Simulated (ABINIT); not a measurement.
# A GW chain in ABINIT: TiO2 (Anatase), part 2 of 3

Aim: the G0W0 gap of TiO2 (Anatase) on PBE, step by step.

ABINIT 10.8.3; PBE and many-body steps on it, plane waves. Known limits of the many-body steps: not at the basis limit.

So far. Step 2 (Ground state): The gap is indirect, with the least direct gap 0.31 eV higher.

**3. Bands along the symmetry lines**

Level of this step: DFT, PBE, plane waves, norm-conserving pseudopotentials (ABINIT).

The cheap functional maps the bands first; the places of the edges decide which points the dearer methods must see.

The input, run.abi:

```
acell 3*1.0 Angstrom
rprim 
  -1.892100000000 1.892100000000 4.757300000000
  1.892100000000 -1.892100000000 4.757300000000
  1.892100000000 1.892100000000 -4.757300000000
ntypat 2
znucl 22 8
natom 6
typat 1 1 2 2 2 2
xred 
  0.000000000000 0.000000000000 0.000000000000
  0.750000000000 0.250000000000 0.500000000000
  0.208100000000 0.208100000000 0.000000000000
  0.958100000000 0.458100000000 0.500000000000
  0.541900000000 0.041900000000 0.500000000000
  0.791900000000 0.791900000000 0.000000000000
pp_dirpath "pseudos"
pseudos "Ti.upf, O.upf"
ecut 38
iscf -2
irdden 1
kptopt 0
nkpt 76
kpt 
  0.00000000 0.00000000 0.00000000
  0.00000000 0.00000000 0.06250000
  0.00000000 0.00000000 0.12500000
  0.00000000 0.00000000 0.18750000
  0.00000000 0.00000000 0.25000000
  0.00000000 0.00000000 0.31250000
  0.00000000 0.00000000 0.37500000
  0.00000000 0.00000000 0.43750000
  0.00000000 0.00000000 0.50000000
  0.03125000 0.03125000 0.46875000
  0.06250000 0.06250000 0.43750000
  0.09375000 0.09375000 0.40625000
  0.12500000 0.12500000 0.37500000
  0.15625000 0.15625000 0.34375000
  0.18750000 0.18750000 0.31250000
  0.21875000 0.21875000 0.28125000
  0.25000000 0.25000000 0.25000000
  0.21875000 0.28125000 0.21875000
  0.18750000 0.31250000 0.18750000
  0.15625000 0.34375000 0.15625000
  0.12500000 0.37500000 0.12500000
  0.09375000 0.40625000 0.09375000
  0.06250000 0.43750000 0.06250000
  0.03125000 0.46875000 0.03125000
  0.00000000 0.50000000 0.00000000
  0.00000000 0.43750000 0.00000000
  0.00000000 0.37500000 0.00000000
  0.00000000 0.31250000 0.00000000
  0.00000000 0.25000000 0.00000000
  0.00000000 0.18750000 0.00000000
  0.00000000 0.12500000 0.00000000
  0.00000000 0.06250000 0.00000000
  0.00000000 0.00000000 0.00000000
  0.06250000 0.06250000 -0.06250000
  0.12500000 0.12500000 -0.12500000
  0.18750000 0.18750000 -0.18750000
  0.25000000 0.25000000 -0.25000000
  0.31250000 0.31250000 -0.31250000
  0.37500000 0.37500000 -0.37500000
  0.43750000 0.43750000 -0.43750000
  0.50000000 0.50000000 -0.50000000
  0.47369330 0.52630670 -0.47369330
  0.44738660 0.55261340 -0.44738660
  0.42107990 0.57892010 -0.42107990
  0.39477321 0.60522679 -0.39477321
  0.36846651 0.63153349 -0.36846651
  0.34215981 0.65784019 -0.34215981
  0.31585311 0.68414689 -0.31585311
  0.28954641 0.71045359 -0.28954641
  -0.28954641 0.28954641 0.28954641
  -0.25335311 0.25335311 0.25335311
  -0.21715981 0.21715981 0.21715981
  -0.18096651 0.18096651 0.18096651
  -0.14477320 0.14477320 0.14477320
  -0.10857990 0.10857990 0.10857990
  -0.07238660 0.07238660 0.07238660
  -0.03619330 0.03619330 0.03619330
  0.00000000 0.00000000 0.00000000
  0.00000000 0.00000000 0.50000000
  -0.00988660 0.00988660 0.50000000
  -0.01977321 0.01977321 0.50000000
  -0.02965981 0.02965981 0.50000000
  -0.03954642 0.03954642 0.50000000
  -0.04943302 0.04943302 0.50000000
  -0.05931962 0.05931962 0.50000000
  -0.06920623 0.06920623 0.50000000
  -0.07909283 0.07909283 0.50000000
  0.50000000 0.50000000 -0.07909283
  0.50000000 0.50000000 -0.13170623
  0.50000000 0.50000000 -0.18431962
  0.50000000 0.50000000 -0.23693302
  0.50000000 0.50000000 -0.28954642
  0.50000000 0.50000000 -0.34215981
  0.50000000 0.50000000 -0.39477321
  0.50000000 0.50000000 -0.44738660
  0.50000000 0.50000000 -0.50000000
istwfk *1
nband 31
nbdbuf 2
tolwfr 1e-08
nstep 40
prtwf 0
prtvol 0
indata_prefix "in"
outdata_prefix "out"
tmpdata_prefix "tmp"
```

On the command line:

```
$ OMP_NUM_THREADS=1 mpirun -n 4 abinit run.abi > log
```

Numbers of over 12 decimals in the logs are rounded to 6 here.

Log:

```text
.Version 10.8.3 of ABINIT. v10.8.2 released Aug 2026.

 Symmetries : space group I4_1/a m d (#141); Bravais tI (body-center tetrag.)
[... echo of the input left out ...]
== DATASET  1 ==================================================================
-   mpi_nproc: 4, omp_nthreads: 1 (-1 if OMP is not activated)

--- !DatasetInfo
iteration_state: {dtset: 1, }
dimensions: {natom: 6, nkpt: 76, mband: 31, nsppol: 1, nspinor: 1, nspden: 1, mpw: 5174, }
cutoff_energies: {ecut:  38.0, pawecutdg:  -1.0, }
electrons: {nelect:   4.80000000E+01, charge:   0.00000000E+00, occopt:   1.00000000E+00, tsmear:   1.00000000E-02, }

 Real(R)+Recip(G) space primitive vectors, cartesian coordinates (Bohr,Bohr^-1):
 R(1)= -3.5755508  3.5755508  8.9899941  G(1)=  0.0000000  0.1398386  0.0556174
 R(2)=  3.5755508 -3.5755508  8.9899941  G(2)=  0.1398386  0.0000000  0.0556174
 R(3)=  3.5755508  3.5755508 -8.9899941  G(3)=  0.1398386  0.1398386  0.0000000
 Unit cell volume ucvol=  4.5973260E+02 bohr^3
 Angles (23,13,12)=  1.39434593E+02  1.39434593E+02  5.87128032E+01 degrees

 getcut: wavevector=  0.0000  0.0000  0.0000  ngfft=  60  60  60
         ecut(hartree)=     38.000   => boxcut(ratio)=   2.09654

--- Pseudopotential description ------------------------------------------------
- Ti Generated using ONCVPSP code by D. R. Hamann
- 22.00000  12.00000  171031                  znucl, zion, pspdat
12 -101130 2 -1 1586                          pspcod,pspxc,lmax,lloc,mmax
     nproj     2     2     2
  pspatm : epsatm=   14.68144553
         --- l  ekb(1:nproj) -->
             0   11.362348    1.263639
             1    1.975402   -0.084666
             2   -5.186090   -1.477451
 pspatm: atomic psp has been read  and splines computed

- O Generated using ONCVPSP code by D. R. Hamann
-  8.00000   6.00000  171031                  znucl, zion, pspdat
12 -101130 2 -1 936                           pspcod,pspxc,lmax,lloc,mmax
     nproj     2     2     1
  pspatm : epsatm=    6.19545534
         --- l  ekb(1:nproj) -->
[...]
2   -1.331955
 pspatm: atomic psp has been read  and splines computed

--------------------------------------------------------------------------------

================================================================================
 prteigrs : about to open file out_EIG
 Non-SCF case, kpt    1 (  0.00000  0.00000  0.00000), residuals and eigenvalues=
  8.80E-09  3.41E-09  8.12E-09  4.55E-09  6.70E-09  5.07E-09  6.60E-09  2.55E-09
  8.75E-09  6.50E-09  4.37E-09  5.19E-09  3.05E-09  4.58E-09  9.65E-09  3.99E-09
  5.15E-09  5.34E-09  9.92E-09  4.23E-09  6.85E-09  4.27E-09  4.12E-09  6.23E-09
  6.43E-09  8.56E-09  9.13E-09  6.72E-09  6.84E-09  6.92E-09  9.76E-05
 -1.9185E+00 -1.9163E+00 -1.0546E+00 -1.0458E+00 -1.0458E+00 -1.0432E+00
 -1.0432E+00 -1.0400E+00 -4.9493E-01 -4.5758E-01 -4.5221E-01 -4.3977E-01
[...]
1.0230E-01  1.0230E-01  1.0539E-01  1.0539E-01  1.4716E-01  1.4716E-01
  2.4407E-01  2.4407E-01  2.9217E-01  2.9217E-01  3.0912E-01  3.0912E-01
  3.3636E-01

--- !ResultsGS
iteration_state: {dtset: 1, }
comment   : Summary of ground state results
lattice_vectors:
- [ -3.5755508,   3.5755508,   8.9899941, ]
- [  3.5755508,  -3.5755508,   8.9899941, ]
- [  3.5755508,   3.5755508,  -8.9899941, ]
lattice_lengths: [  10.31451,   10.31451,   10.31451, ]
lattice_angles: [139.435, 139.435,  58.713, ] # degrees, (23, 13, 12)
lattice_volume:   4.5973260E+02
convergence: {deltae:  0.000E+00, res2:  0.000E+00, residm:  9.996E-09, diffor:  0.000E+00, }
etotal    :  -1.85216948E+02
entropy   :   0.00000000E+00
fermie    :   1.50508157E-01
cartesian_stress_tensor: null
pressure_GPa: null
xred      :
- [  0.0000E+00,   0.0000E+00,   0.0000E+00, Ti]
- [  7.5000E-01,   2.5000E-01,   5.0000E-01, Ti]
- [  2.0810E-01,   2.0810E-01,  -3.2879E-19,  O]
- [  9.5810E-01,   4.5810E-01,   5.0000E-01,  O]
- [  5.4190E-01,   4.1900E-02,   5.0000E-01,  O]
- [  7.9190E-01,   7.9190E-01,  -1.2512E-18,  O]
cartesian_forces: null
force_length_stats: {min: null, max: null, mean: null, }

 Integrated electronic density in atomic spheres:
 ------------------------------------------------
 Atom  Sphere_radius  Integrated_density
[...]
================================================================================

 ----iterations are completed or convergence reached----

 Mean square residual over all n,k,spin=   62.310E-10; max=  99.956E-10
 reduced coordinates (array xred) for    6 atoms
[...]
0.541900000000      0.041900000000      0.500000000000
       0.791900000000      0.791900000000     -0.000000000000

 cartesian coordinates (angstrom) at end:
    1      0.000000     0.000000     0.000000
    2      0.000000     1.892100     2.378650
    3      0.000000    -0.000000     1.979988
    4      0.000000     1.892100     4.358638
    5     -0.000000     1.892100     0.398662
    6      0.000000    -0.000000     7.534612
 length scales=  1.889726125908  1.889726125908  1.889726125908 bohr
              =  1.000000000000  1.000000000000  1.000000000000 angstroms
 prteigrs : about to open file out_EIG
 Eigenvalues (hartree) for nkpt=  76  k points:
 kpt#   1, nband= 31, wtk=  1.00000, kpt=  0.0000  0.0000  0.0000 (reduced coord)
[...]
kpt#   2, nband= 31, wtk=  1.00000, kpt=  0.0000  0.0000  0.0625 (reduced coord)
[...]
kpt#   3, nband= 31, wtk=  1.00000, kpt=  0.0000  0.0000  0.1250 (reduced coord)
[...]
kpt#  75, nband= 31, wtk=  1.00000, kpt=  0.5000  0.5000 -0.4474 (reduced coord)
[...]
0.24693    0.24693    0.29047    0.29047    0.30424    0.30424    0.34251
 kpt#  76, nband= 31, wtk=  1.00000, kpt=  0.5000  0.5000 -0.5000 (reduced coord)
[...]
-0.47333   -0.47333   -0.44981   -0.44981    0.01469    0.01469    0.01653    0.01653
   0.07689    0.07689    0.10230    0.10230    0.10539    0.10539    0.14716    0.14716
   0.24407    0.24407    0.29217    0.29217    0.30912    0.30912    0.33636

== END DATASET(S) ==============================================================
================================================================================

 -outvars: echo values of variables after computation  --------
            nband          31
             nkpt          76
          spgroup         141
 [... the other variables as echoed above ...]

 Calculation completed.
```

It took 2.3 min on 4 MPI ranks of Arm Neoverse V2, shared host; peak memory 0.54 GiB.

This step gave:

```
gap                        : 2.141 eV
k of the valence top       : 0, 0, 0.4375
k of the conduction bottom : 0, 0, 0
least direct gap           : 2.492 eV
```

The gap is 2.141 eV, −0.045 eV from the run before at this level.

The electronic bands at the labelled points (eV, zero at the top of the highest filled band):

```
     point  band 21  band 22  band 23  band 24  band 25  band 26  band 27  band 28
         Γ    -0.78    -0.78    -0.48    -0.48     2.14     2.89     4.02     4.02
   halfway    -1.84    -0.96    -0.61    -0.25     3.01     3.16     3.54     3.77
         X    -2.07    -2.07    -0.05    -0.05     3.38     3.38     3.85     3.85
   halfway    -1.81    -1.81    -0.14    -0.14     3.45     3.45     3.78     3.78
         P    -1.60    -1.60    -0.24    -0.24     3.61     3.61     3.64     3.64
   halfway    -1.90    -0.97    -0.60    -0.35     3.18     3.32     3.71     3.73
         N    -1.96    -0.95    -0.86    -0.65     3.27     3.58     3.60     3.70
   halfway    -1.35    -0.80    -0.80    -0.53     3.00     3.26     3.36     3.64
         Γ    -0.78    -0.78    -0.48    -0.48     2.14     2.89     4.02     4.02
   halfway    -1.08    -1.08    -0.25    -0.25     2.24     2.77     3.86     3.86
         M    -1.27    -1.27    -0.14    -0.14     2.50     2.50     3.81     3.81
   halfway    -1.32    -0.72    -0.61    -0.57     2.76     3.23     3.44     3.58
         S    -1.20    -0.94    -0.91    -0.84     3.24     3.52     3.60     3.66
jump to S0    -1.20    -0.94    -0.91    -0.84     3.24     3.52     3.60     3.66
   halfway    -1.49    -0.92    -0.84    -0.58     3.15     3.34     3.37     3.66
         Γ    -0.78    -0.78    -0.48    -0.48     2.14     2.89     4.02     4.02
 jump to X    -2.07    -2.07    -0.05    -0.05     3.38     3.38     3.85     3.85
   halfway    -2.02    -2.02    -0.06    -0.06     3.37     3.37     3.83     3.83
         R    -1.91    -1.91    -0.09    -0.09     3.35     3.35     3.79     3.79
 jump to G    -1.91    -1.91    -0.09    -0.09     3.35     3.35     3.79     3.79
   halfway    -1.09    -1.09    -0.53    -0.53     3.08     3.08     3.58     3.58
         M    -1.27    -1.27    -0.14    -0.14     2.50     2.50     3.81     3.81
```

**4. Empty states on the mesh, 4×4×4 mesh, 81 bands**

The sums over transitions need many empty states on a uniform mesh; this step solves for them.

The input, run.abi:

```
acell 3*1.0 Angstrom
rprim 
  -1.892100000000 1.892100000000 4.757300000000
  1.892100000000 -1.892100000000 4.757300000000
  1.892100000000 1.892100000000 -4.757300000000
ntypat 2
znucl 22 8
natom 6
typat 1 1 2 2 2 2
xred 
  0.000000000000 0.000000000000 0.000000000000
  0.750000000000 0.250000000000 0.500000000000
  0.208100000000 0.208100000000 0.000000000000
  0.958100000000 0.458100000000 0.500000000000
  0.541900000000 0.041900000000 0.500000000000
  0.791900000000 0.791900000000 0.000000000000
pp_dirpath "pseudos"
pseudos "Ti.upf, O.upf"
ecut 38
ngkpt 4 4 4
nshiftk 1
shiftk 0 0 0
kptopt 1
chksymbreak 0
iscf -2
irdden 1
istwfk *1
nband 81
nbdbuf 6
tolwfr 1e-09
nstep 60
prtvol 0
indata_prefix "in"
outdata_prefix "out"
tmpdata_prefix "tmp"
```

Log:

```text
.Version 10.8.3 of ABINIT. v10.8.2 released Aug 2026.

 Symmetries : space group I4_1/a m d (#141); Bravais tI (body-center tetrag.)
[... echo of the input left out ...]
== DATASET  1 ==================================================================
-   mpi_nproc: 4, omp_nthreads: 1 (-1 if OMP is not activated)

--- !DatasetInfo
iteration_state: {dtset: 1, }
dimensions: {natom: 6, nkpt: 13, mband: 81, nsppol: 1, nspinor: 1, nspden: 1, mpw: 5174, }
cutoff_energies: {ecut:  38.0, pawecutdg:  -1.0, }
electrons: {nelect:   4.80000000E+01, charge:   0.00000000E+00, occopt:   1.00000000E+00, tsmear:   1.00000000E-02, }

 Real(R)+Recip(G) space primitive vectors, cartesian coordinates (Bohr,Bohr^-1):
 R(1)= -3.5755508  3.5755508  8.9899941  G(1)=  0.0000000  0.1398386  0.0556174
 R(2)=  3.5755508 -3.5755508  8.9899941  G(2)=  0.1398386  0.0000000  0.0556174
 R(3)=  3.5755508  3.5755508 -8.9899941  G(3)=  0.1398386  0.1398386  0.0000000
 Unit cell volume ucvol=  4.5973260E+02 bohr^3
 Angles (23,13,12)=  1.39434593E+02  1.39434593E+02  5.87128032E+01 degrees

 getcut: wavevector=  0.0000  0.0000  0.0000  ngfft=  60  60  60
         ecut(hartree)=     38.000   => boxcut(ratio)=   2.09654

--- Pseudopotential description ------------------------------------------------
- Ti Generated using ONCVPSP code by D. R. Hamann
- 22.00000  12.00000  171031                  znucl, zion, pspdat
12 -101130 2 -1 1586                          pspcod,pspxc,lmax,lloc,mmax
     nproj     2     2     2
  pspatm : epsatm=   14.68144553
         --- l  ekb(1:nproj) -->
             0   11.362348    1.263639
             1    1.975402   -0.084666
             2   -5.186090   -1.477451
 pspatm: atomic psp has been read  and splines computed

- O Generated using ONCVPSP code by D. R. Hamann
-  8.00000   6.00000  171031                  znucl, zion, pspdat
12 -101130 2 -1 936                           pspcod,pspxc,lmax,lloc,mmax
     nproj     2     2     1
  pspatm : epsatm=    6.19545534
         --- l  ekb(1:nproj) -->
[...]
2   -1.331955
 pspatm: atomic psp has been read  and splines computed

--------------------------------------------------------------------------------

================================================================================
 prteigrs : about to open file out_EIG
 Non-SCF case, kpt    1 (  0.00000  0.00000  0.00000), residuals and eigenvalues=
  5.47E-10  9.13E-10  3.21E-10  2.60E-10  3.70E-10  1.80E-10  1.71E-10  1.33E-10
  1.40E-10  1.59E-10  3.60E-10  4.00E-10  3.87E-10  2.76E-10  7.34E-10  6.60E-10
  2.63E-10  4.45E-10  4.63E-10  6.81E-10  7.83E-10  4.50E-10  2.22E-10  1.92E-10
[...]
1.56E-05
 -1.9185E+00 -1.9163E+00 -1.0546E+00 -1.0458E+00 -1.0458E+00 -1.0432E+00
 -1.0432E+00 -1.0400E+00 -4.9493E-01 -4.5758E-01 -4.5221E-01 -4.3977E-01
  7.0812E-03  1.1453E-02  1.1453E-02  2.6319E-02  7.5837E-02  7.5837E-02
[...]
1.5714E+00  1.5887E+00  1.6074E+00  1.6284E+00  1.6320E+00  1.6429E+00
  1.6429E+00  1.6803E+00  1.6919E+00  1.6930E+00  1.7349E+00  1.7532E+00
[...]
prteigrs : prtvol=0 or 1, do not print more k-points.

--- !ResultsGS
iteration_state: {dtset: 1, }
comment   : Summary of ground state results
lattice_vectors:
- [ -3.5755508,   3.5755508,   8.9899941, ]
- [  3.5755508,  -3.5755508,   8.9899941, ]
- [  3.5755508,   3.5755508,  -8.9899941, ]
lattice_lengths: [  10.31451,   10.31451,   10.31451, ]
lattice_angles: [139.435, 139.435,  58.713, ] # degrees, (23, 13, 12)
lattice_volume:   4.5973260E+02
convergence: {deltae:  0.000E+00, res2:  0.000E+00, residm:  9.958E-10, diffor:  0.000E+00, }
etotal    :  -1.85216948E+02
entropy   :   0.00000000E+00
fermie    :   1.50508157E-01
cartesian_stress_tensor: null
pressure_GPa: null
xred      :
- [  0.0000E+00,   0.0000E+00,   0.0000E+00, Ti]
- [  7.5000E-01,   2.5000E-01,   5.0000E-01, Ti]
- [  2.0810E-01,   2.0810E-01,  -3.2879E-19,  O]
- [  9.5810E-01,   4.5810E-01,   5.0000E-01,  O]
- [  5.4190E-01,   4.1900E-02,   5.0000E-01,  O]
- [  7.9190E-01,   7.9190E-01,  -1.2512E-18,  O]
cartesian_forces: null
force_length_stats: {min: null, max: null, mean: null, }

 Integrated electronic density in atomic spheres:
 ------------------------------------------------
 Atom  Sphere_radius  Integrated_density
[...]
================================================================================

 ----iterations are completed or convergence reached----

 Mean square residual over all n,k,spin=   47.785E-11; max=  99.585E-11
 reduced coordinates (array xred) for    6 atoms
[...]
0.541900000000      0.041900000000      0.500000000000
       0.791900000000      0.791900000000     -0.000000000000

 cartesian coordinates (angstrom) at end:
    1      0.000000     0.000000     0.000000
    2      0.000000     1.892100     2.378650
    3      0.000000    -0.000000     1.979988
    4      0.000000     1.892100     4.358638
    5     -0.000000     1.892100     0.398662
    6      0.000000    -0.000000     7.534612
 length scales=  1.889726125908  1.889726125908  1.889726125908 bohr
              =  1.000000000000  1.000000000000  1.000000000000 angstroms
 prteigrs : about to open file out_EIG
 Eigenvalues (hartree) for nkpt=  13  k points:
 kpt#   1, nband= 81, wtk=  0.01563, kpt=  0.0000  0.0000  0.0000 (reduced coord)
[...]
1.54033    1.57136    1.57136    1.58874    1.60738    1.62839    1.63202    1.64290
   1.64290    1.68029    1.69193    1.69301    1.73490    1.75316    1.76996    1.77157
   1.77526
 prteigrs : prtvol=0 or 1, do not print more k-points.

== END DATASET(S) ==============================================================
================================================================================

 -outvars: echo values of variables after computation  --------
            nband          81
             nkpt          13
          spgroup         141
 [... the other variables as echoed above ...]

 Calculation completed.
```

It took 48 s on 4 MPI ranks; peak memory 0.45 GiB; 3.2 min of CPU time.

Numbers from this step:

```yaml
gap: 2.189 eV
k_of_the_valence_top: 0.5, 0.5, 0
k_of_the_conduction_bottom: 0, 0, 0
least_direct_gap: 2.492 eV
k_points_computed: 13
lowest_point_of_the_top_converged_band_above_the_valence_top: 40.21 eV
```

On this mesh the gap is 2.189 eV.

(Part 2 of 3 ends here.)

[Paths, hosts, dates, memory and timing lines, banners, echoed tables and standing remarks are left out of the program output.]

[Logs are printed without paths, hosts, clocks, repeated set-up lines and the standing remarks that a program may print on its own settings, such as how far it seeks lower states.]

[Runs of the session that timed out or met a known fault of the program may be left out.]

[Hosts, paths, dates, database ids (printed as entryN), source tags and the programs' standing remarks are cut or masked in the printed files.]

[G0W0 gaps are taken among the corrected bands and points alone; a level outside them can change the order at an edge.]

[Where the unnamed code stands beside ABINIT at settings called matched, ABINIT's density can come from a denser mesh and the files from another edition; pairs whose starting gaps differed by over 0.03 eV were left out, so agreement reads better than it is.]
